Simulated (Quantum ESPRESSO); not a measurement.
**NaH (Fm-3m): phonons against volume**

Wanted: mode Grüneisen parameters of NaH and a free-energy fit over volumes.

Calculated with Quantum ESPRESSO 7.5; DFT PBE+D3(BJ), scalar-relativistic, plane waves, GBRV ultrasoft pseudopotentials.

**1. Starting point**

Symmetry: Fm-3m, No. 225, cubic system. The conventional cell has a = 4.880 Å, b = 4.880 Å, c = 4.880 Å, α = 90.00°, β = 90.00°, γ = 90.00°. Na has 6 H at 2.44 Å nearest. Nearest to H lie 6 Na at 2.44 Å. Farther neighbours are not listed.

**2. Probe on a coarse mesh**

A cheap single point shows whether the cell is a metal or an insulator and how far it is from rest; that sets the k-mesh and the occupations of what follows.

probe.in

```
 &control
    calculation='scf',
    prefix='x',
    outdir='./tmp',
    pseudo_dir='./pseudo',
    tprnfor=.true.,
    tstress=.true.,
    verbosity='high',
 /
 &system
    ibrav=0,
    nat=2,
    ntyp=2,
    ecutwfc=45.0,
    ecutrho=270.0,
    occupations='smearing',
    smearing='gaussian',
    degauss=0.01,
    vdw_corr='grimme-d3',
    dftd3_version=4,
    dftd3_threebody=.false.,
 /
 &electrons
    conv_thr=1.0d-07,
    mixing_beta=0.7,
    electron_maxstep=100,
 /
ATOMIC_SPECIES
 Na     22.9898  Na.upf
 H       1.0080  H.upf
CELL_PARAMETERS angstrom
     0.000000000    2.440000000    2.440000000
     2.440000000    0.000000000    2.440000000
     2.440000000    2.440000000    0.000000000
ATOMIC_POSITIONS crystal
 Na     0.000000000   0.000000000   0.000000000
 H      0.500000000   0.500000000   0.500000000
K_POINTS automatic
 6 6 6 0 0 0
```

Run with:

```bash
> OMP_NUM_THREADS=1 mpirun -n 8 pw.x -nk 8 -in probe.in > probe.out
```

The log of the run:

```text
Program PWSCF v.7.5

     This program is part of the open-source Quantum ESPRESSO suite
     for quantum simulation of materials; please cite
         "P. Giannozzi et al., J. Phys.:Condens. Matter 21 395502 (2009);
         "P. Giannozzi et al., J. Phys.:Condens. Matter 29 465901 (2017);
         "P. Giannozzi et al., J. Chem. Phys. 152 154105 (2020);
     in publications or presentations arising from this work. More details at

     Message from routine setup:
     using ibrav=0 with symmetry is DISCOURAGED, use correct ibrav instead

     G-vector sticks info
     --------------------
     sticks:   dense  smooth     PW     G-vecs:    dense   smooth      PW
     Sum         793     517    163                14649     7943    1459

     Using Slab Decomposition

     bravais-lattice index     =            0
     lattice parameter (alat)  =       6.5208  a.u.
     unit-cell volume          =     196.0632 (a.u.)^3
     number of atoms/cell      =            2
     number of atomic types    =            2
     number of electrons       =        10.00
     number of Kohn-Sham states=            9
     kinetic-energy cutoff     =      45.0000  Ry
     charge density cutoff     =     270.0000  Ry
     scf convergence threshold =      1.0E-07
     mixing beta               =       0.7000
     number of iterations used =            8  plain     mixing
     Exchange-correlation=  SLA  PW   PBX  PBC
                           (   1   4   3   4   0   0   0)

     celldm(1)=   6.520842  celldm(2)=   0.000000  celldm(3)=   0.000000
     celldm(4)=   0.000000  celldm(5)=   0.000000  celldm(6)=   0.000000

     crystal axes: (cart. coord. in units of alat)
               a(1) = (   0.000000   0.707107   0.707107 )
               a(2) = (   0.707107   0.000000   0.707107 )
               a(3) = (   0.707107   0.707107   0.000000 )

     reciprocal axes: (cart. coord. in units 2 pi/alat)
               b(1) = ( -0.707107  0.707107  0.707107 )
               b(2) = (  0.707107 -0.707107  0.707107 )
               b(3) = (  0.707107  0.707107 -0.707107 )

     PseudoPot. # 1 for Na read from file:
     ./pseudo/Na.upf
     Pseudo is Ultrasoft, Zval =  9.0
     Using radial grid of  819 points,  5 beta functions with:
                l(1) =   0
                l(2) =   0
                l(3) =   1
                l(4) =   1
                l(5) =   2
     Q(r) pseudized with  8 coefficients,  rinner =    1.250   1.250   1.250
                                                       1.250   1.250

     PseudoPot. # 2 for H  read from file:
     ./pseudo/H.upf
     Pseudo is Ultrasoft, Zval =  1.0
     Using radial grid of  615 points,  2 beta functions with:
                l(1) =   0
                l(2) =   0
     Q(r) pseudized with  8 coefficients,  rinner =    0.700

     atomic species   valence    mass     pseudopotential
     Na                9.00    22.98980     Na( 1.00)
     H                 1.00     1.00800     H ( 1.00)

     48 Sym. Ops., with inversion, found

                                    s                        frac. trans.

      isym =  1     identity

 cryst.   s( 1) = (     1          0          0      )
                  (     0          1          0      )
                  (     0          0          1      )

 cart.    s( 1) = (  1.0000000 -0.0000000  0.0000000 )
                  ( -0.0000000  1.0000000  0.0000000 )
                  ( -0.0000000  0.0000000  1.0000000 )

      isym =  2     180 deg rotation - cart. axis [0,0,1]

 cryst.   s( 2) = (     0          1         -1      )
                  (     1          0         -1      )
                  (     0          0         -1      )

 cart.    s( 2) = ( -1.0000000  0.0000000  0.0000000 )
                  (  0.0000000 -1.0000000  0.0000000 )
                  (  0.0000000 -0.0000000  1.0000000 )

      isym =  3     180 deg rotation - cart. axis [0,1,0]

 cryst.   s( 3) = (     0         -1          1      )
                  (     0         -1          0      )
                  (     1         -1          0      )

 cart.    s( 3) = ( -1.0000000 -0.0000000 -0.0000000 )
                  (  0.0000000  1.0000000 -0.0000000 )
                  (  0.0000000  0.0000000 -1.0000000 )

      isym =  4     180 deg rotation - cart. axis [1,0,0]

 cryst.   s( 4) = (    -1          0          0      )
                  (    -1          0          1      )
                  (    -1          1          0      )

 cart.    s( 4) = (  1.0000000  0.0000000 -0.0000000 )
                  ( -0.0000000 -1.0000000 -0.0000000 )
                  ( -0.0000000 -0.0000000 -1.0000000 )

      isym =  5     180 deg rotation - cart. axis [1,1,0]

 cryst.   s( 5) = (    -1          0          1      )
[...]
cart.    s( 5) = ( -0.0000000  1.0000000 -0.0000000 )
[...]
isym =  6     180 deg rotation - cart. axis [1,-1,0]

 cryst.   s( 6) = (     0         -1          0      )
[...]
cart.    s( 6) = (  0.0000000 -1.0000000 -0.0000000 )
[...]
isym =  7      90 deg rotation - cart. axis [0,0,-1]

 cryst.   s( 7) = (     0          1          0      )
[...]
cart.    s( 7) = (  0.0000000  1.0000000  0.0000000 )
[...]
isym =  8      90 deg rotation - cart. axis [0,0,1]

 cryst.   s( 8) = (     1          0         -1      )
[...]
cart.    s( 8) = ( -0.0000000 -1.0000000  0.0000000 )
[...]
isym =  9     180 deg rotation - cart. axis [1,0,1]

 cryst.   s( 9) = (    -1          1          0      )
[...]
cart.    s( 9) = (  0.0000000  0.0000000  1.0000000 )
[...]
isym = 10     180 deg rotation - cart. axis [-1,0,1]

 cryst.   s(10) = (     0          0         -1      )
[...]
cart.    s(10) = ( -0.0000000  0.0000000 -1.0000000 )
[...]
isym = 11      90 deg rotation - cart. axis [0,1,0]

 cryst.   s(11) = (     0          0          1      )
[...]
cart.    s(11) = ( -0.0000000 -0.0000000  1.0000000 )
[...]
isym = 12      90 deg rotation - cart. axis [0,-1,0]

 cryst.   s(12) = (     1         -1          0      )
[...]
cart.    s(12) = (  0.0000000 -0.0000000 -1.0000000 )
[...]
isym = 13     180 deg rotation - cart. axis [0,1,1]

 cryst.   s(13) = (     1          0          0      )
[...]
cart.    s(13) = ( -1.0000000  0.0000000 -0.0000000 )
[...]
1.0000   1.0000   1.0000   1.0000   1.0000   0.0000   0.0000   0.0000
     0.0000

          k =-0.3536-0.3536 0.3536 (  1008 PWs)   bands (ev):

   -49.7846 -21.7611 -21.6872 -21.6872  -0.3508   4.2040  11.0921  13.7002
    13.7002

     occupation numbers
     1.0000   1.0000   1.0000   1.0000   1.0000   0.0000   0.0000   0.0000
     0.0000

          k = 0.2357 0.0000-0.0000 (   978 PWs)   bands (ev):

   -49.7885 -21.6974 -21.6840 -21.6840  -2.4335   9.1310  13.1881  13.2793
    13.2793

     occupation numbers
     1.0000   1.0000   1.0000   1.0000   1.0000   0.0000   0.0000   0.0000
     0.0000

          k = 0.3536 0.1179-0.1179 (   992 PWs)   bands (ev):

   -49.7861 -21.7278 -21.6904 -21.6902  -1.4698   7.0588  10.2890  12.5104
    14.3030

     occupation numbers
     1.0000   1.0000   1.0000   1.0000   1.0000   0.0000   0.0000   0.0000
     0.0000

          k =-0.2357-0.4714 0.4714 (  1000 PWs)   bands (ev):

   -49.7842 -21.7518 -21.6990 -21.6918  -0.2575   4.8681   9.0995  12.5471
    13.6946

     occupation numbers
     1.0000   1.0000   1.0000   1.0000   1.0000   0.0000   0.0000   0.0000
     0.0000

          k =-0.1179-0.3536 0.3536 (  1002 PWs)   bands (ev):

   -49.7846 -21.7454 -21.7018 -21.6872  -0.5993   5.4610   8.8401  13.4155
    13.8823

     occupation numbers
     1.0000   1.0000   1.0000   1.0000   1.0000   0.0000   0.0000   0.0000
     0.0000

          k = 0.0000-0.2357 0.2357 (   991 PWs)   bands (ev):

[...]
occupation numbers
[...]
k = 0.4714 0.0000-0.0000 (  1018 PWs)   bands (ev):

[...]
occupation numbers
[...]
k =-0.1179-0.5893 0.5893 (  1004 PWs)   bands (ev):

[...]
occupation numbers
[...]
k =-0.0000-0.4714 0.4714 (   991 PWs)   bands (ev):

[...]
occupation numbers
[...]
k =-0.7071 0.0000 0.0000 (   982 PWs)   bands (ev):

   -49.7827 -21.7522 -21.7057 -21.7057   0.3216   5.0719  10.4226  10.9994
    10.9994

     occupation numbers
     1.0000   1.0000   1.0000   1.0000   1.0000   0.0000   0.0000   0.0000
     0.0000

          k =-0.2357-0.4714 0.7071 (  1013 PWs)   bands (ev):

   -49.7842 -21.7382 -21.7090 -21.6943  -0.4715   6.1802   8.1559  10.9782
    15.6225

     occupation numbers
     1.0000   1.0000   1.0000   1.0000   1.0000   0.0000   0.0000   0.0000
     0.0000

          k =-0.1179-0.3536 0.5893 (   996 PWs)   bands (ev):

   -49.7832 -21.7404 -21.7185 -21.6990   0.2362   5.5263   7.2816  10.1530
    15.6621

     occupation numbers
     1.0000   1.0000   1.0000   1.0000   1.0000   0.0000   0.0000   0.0000
     0.0000

          k =-0.7071 0.2357 0.0000 (   996 PWs)   bands (ev):

   -49.7827 -21.7406 -21.7173 -21.7070   0.4475   5.6804   7.5320   9.0364
    15.2471

     occupation numbers
     1.0000   1.0000   1.0000   1.0000   1.0000   0.0000   0.0000   0.0000
     0.0000

     the Fermi energy is     2.2805 ev

!    total energy              =     -96.56085963 Ry
     estimated scf accuracy    <       0.00000006 Ry
     smearing contrib. (-TS)   =      -0.00000000 Ry
     internal energy E=F+TS    =     -96.56085963 Ry

     The total energy is F=E-TS. E is the sum of the following terms:
     one-electron contribution =     -79.74172799 Ry
     hartree contribution      =      41.16797288 Ry
     xc contribution           =     -15.07139962 Ry
     ewald contribution        =     -42.89522205 Ry
     DFT-D3 Dispersion         =      -0.02048285 Ry

     convergence has been achieved in   5 iterations

     Forces acting on atoms (cartesian axes, Ry/au):

     atom    1 type  1   force =     0.00000000    0.00000000   -0.00000000
     atom    2 type  2   force =     0.00000000    0.00000000   -0.00000000
     The non-local contrib.  to forces
     atom    1 type  1   force =    -0.00000000   -0.00000000    0.00000000
     atom    2 type  2   force =    -0.00000000   -0.00000000   -0.00000000
     The ionic contribution  to forces
     atom    1 type  1   force =    -0.00000000   -0.00000000   -0.00000000
     atom    2 type  2   force =    -0.00000000    0.00000000   -0.00000000
     The local contribution  to forces
     atom    1 type  1   force =     0.00000000    0.00000000   -0.00000000
     atom    2 type  2   force =    -0.00000000    0.00000000    0.00000000
     The core correction contribution to forces
     atom    1 type  1   force =     0.00000000    0.00000000    0.00000000
     atom    2 type  2   force =     0.00000000    0.00000000    0.00000000
     The Hubbard contrib.    to forces
     atom    1 type  1   force =     0.00000000    0.00000000    0.00000000
     atom    2 type  2   force =     0.00000000    0.00000000    0.00000000
     The SCF correction term to forces
     atom    1 type  1   force =    -0.00000000    0.00000000    0.00000000
     atom    2 type  2   force =    -0.00000000   -0.00000000   -0.00000000

     DFT-D3 dispersion contribution to forces:
     atom    1 type  1   force =     0.00000000    0.00000000    0.00000000
     atom    2 type  2   force =    -0.00000000   -0.00000000   -0.00000000

     Total force =     0.000000     Total SCF correction =     0.000000

     DFT-D3 dispersion Force =     0.000000

     Computing stress (Cartesian axis) and pressure

          total   stress  (Ry/bohr**3)                   (kbar)     P=      -20.19
  -0.00013727   0.00000000  -0.00000000          -20.19        0.00       -0.00
   0.00000000  -0.00013727  -0.00000000            0.00      -20.19       -0.00
  -0.00000000  -0.00000000  -0.00013727           -0.00       -0.00      -20.19

     kinetic stress (kbar)   8994.72      0.00      0.00
                                0.00   8994.72      0.00
                                0.00      0.00   8994.72

     local   stress (kbar)  25052.16      0.00     -0.00
                                0.00  25052.16     -0.00
                               -0.00     -0.00  25052.16

     nonloc. stress (kbar) -30007.40     -0.00     -0.00
                               -0.00 -30007.40      0.00
                               -0.00      0.00 -30007.40

     hartree stress (kbar)  10296.03      0.00      0.00
                                0.00  10296.03      0.00
                                0.00      0.00  10296.03

     exc-cor stress (kbar)  -3612.41     -0.00      0.00
                               -0.00  -3612.41      0.00
                                0.00      0.00  -3612.41

     corecor stress (kbar)      0.00      0.00      0.00
                                0.00      0.00      0.00
                                0.00      0.00      0.00

     ewald   stress (kbar) -10728.01      0.00      0.00
                                0.00 -10728.01      0.00
                                0.00      0.00 -10728.01

     hubbard stress (kbar)      0.00      0.00      0.00
                                0.00      0.00      0.00
                                0.00      0.00      0.00

     DFT-D   stress (kbar)    -15.27      0.00      0.00
[...]
XDM     stress (kbar)      0.00      0.00      0.00
[...]
dft-nl  stress (kbar)      0.00      0.00      0.00
                                0.00      0.00      0.00
                                0.00      0.00      0.00

     TS-vdW  stress (kbar)      0.00      0.00      0.00
                                0.00      0.00      0.00
                                0.00      0.00      0.00

     MDB     stress (kbar)      0.00      0.00      0.00
                                0.00      0.00      0.00
                                0.00      0.00      0.00

     3D-RISM stress (kbar)      0.00      0.00      0.00
                                0.00      0.00      0.00
                                0.00      0.00      0.00

     Writing all to output data dir ./tmp/x.save/ :
     XML data file, charge density, pseudopotentials, collected wavefunctions

   JOB DONE.
```

The job ended after 2 s (8 MPI ranks of Intel Xeon at 2.70GHz, shared host).

A gap read on the k-mesh alone can miss the band edges.

Numbers from this step:

| Property | Result |
| --- | --- |
| volume per atom | 14.53 Å³ |
| pressure | -2.019 GPa |
| gap on the k-mesh | 3.756 eV |

The start is under -2.0 GPa at this level and looks like an insulator or semiconductor on this mesh.

[end of part 1 of 9]

[Logs are printed without paths, hosts, clocks, repeated set-up lines and the standing remarks that a program may print on its own settings, such as how far it seeks lower states.]

[Hosts, paths, dates, database ids (printed as entryN), source tags and the programs' standing remarks are cut or masked in the printed files.]

[A step with changed settings may run another functional than the one named; its input shows which.]

[Of the runs on displaced cells, only some may be shown.]
